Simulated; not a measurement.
# PbSe (Clausthalite, Fm-3m): free strain along [-110] against strain, fitted and tested on a withheld row

System: PbSe (Clausthalite, Fm-3m), 1 Se and 1 Pb in the cell. From the study “PbSe (Clausthalite, Fm-3m): modes against uniaxial strain along [110]”.

Method: DFT LDA, scalar-relativistic, plane waves, PAW; PAW set soft_1. Settings shared by all rows: cutoff 420 eV. Spin-orbit coupling is left out, which can matter for the heavy elements here. The PAW files were made for PBE; the program adapts parts of them to the functional of the run, but their partial waves stay those of PBE, an approximation that was not tested in this session. Only the zone centre was solved, so an instability at another wavevector cannot show here.

Stress is positive in compression; energies are extrapolated to zero smearing, and E0 is that at rest; imaginary frequencies occur in the series; the edges not held and the atoms are relaxed in each cell.

Results; the value marked ? is withheld:

```
strain (%)  free strain along [-110] (%)
        -4                         2.612
        -3                         1.946
        -2                         1.290
        -1                         0.646
         0                         0.000
         1                        -0.665
         2                        -1.286
         3                             ?
         4                        -2.472
```

Q: What free strain along [-110] should the row at strain = 3 % hold? Fit a suitable law to the other rows.

**Law.** A free edge answers a strain in proportion at first, so a cubic holds the ratio and its change. In symbols, y = c0 + c1 x + c2 x² + c3 x³, both in %, with free strain along [-110] in %.

**Fit.** Least squares on 8 rows gives c0 = -0.013138, c1 = -0.64809, c2 = 0.0049768 and c3 = 8.1433e-4.

```
strain (%)  computed      fit  computed − fit
        -4     2.612   2.6067          0.0053
        -3     1.946   1.9539         -0.0079
        -2     1.290   1.2964         -0.0064
        -1     0.646   0.6391          0.0069
         0     0.000  -0.0131          0.0131
         1    -0.665  -0.6554         -0.0096
         2    -1.286  -1.2829         -0.0031
         4    -2.472  -2.4738          0.0018
```

At zero strain the ratio is −c1 = 0.648, the Poisson ratio for this pair of directions.

**Prediction.** At strain = 3 % the law predicts -1.8906 %. The computed value is -1.886 %, 0.0046 above the prediction (0.2 % of it). The row lies between fitted rows, so this is an interpolation. The miss is smaller than the rms residual of the fit, 0.0076.

Wall times in the study that this comes from, which may hold more runs than are used here (LDA, PbSe, 2 atoms, cutoff 420 eV), all on 4 threads of AMD EPYC (Zen 3), shared host:

| run | k-mesh | runs | wall time |
| --- | --- | --- | --- |
| cell relaxation | 10×10×10 | 1 | 20 s |
| cell relaxation | 12×12×12 | 9 | 26 to 70 s each |
| DFPT phonons | 12×12×12 | 9 | 63 s to 4.3 min each |

[Logs are printed without paths, hosts, clocks, repeated set-up lines and the standing remarks that a program may print on its own settings, such as how far it seeks lower states.]

[Hosts, paths, dates, database ids (printed as entryN), source tags and the programs' standing remarks are cut or masked in the printed files.]
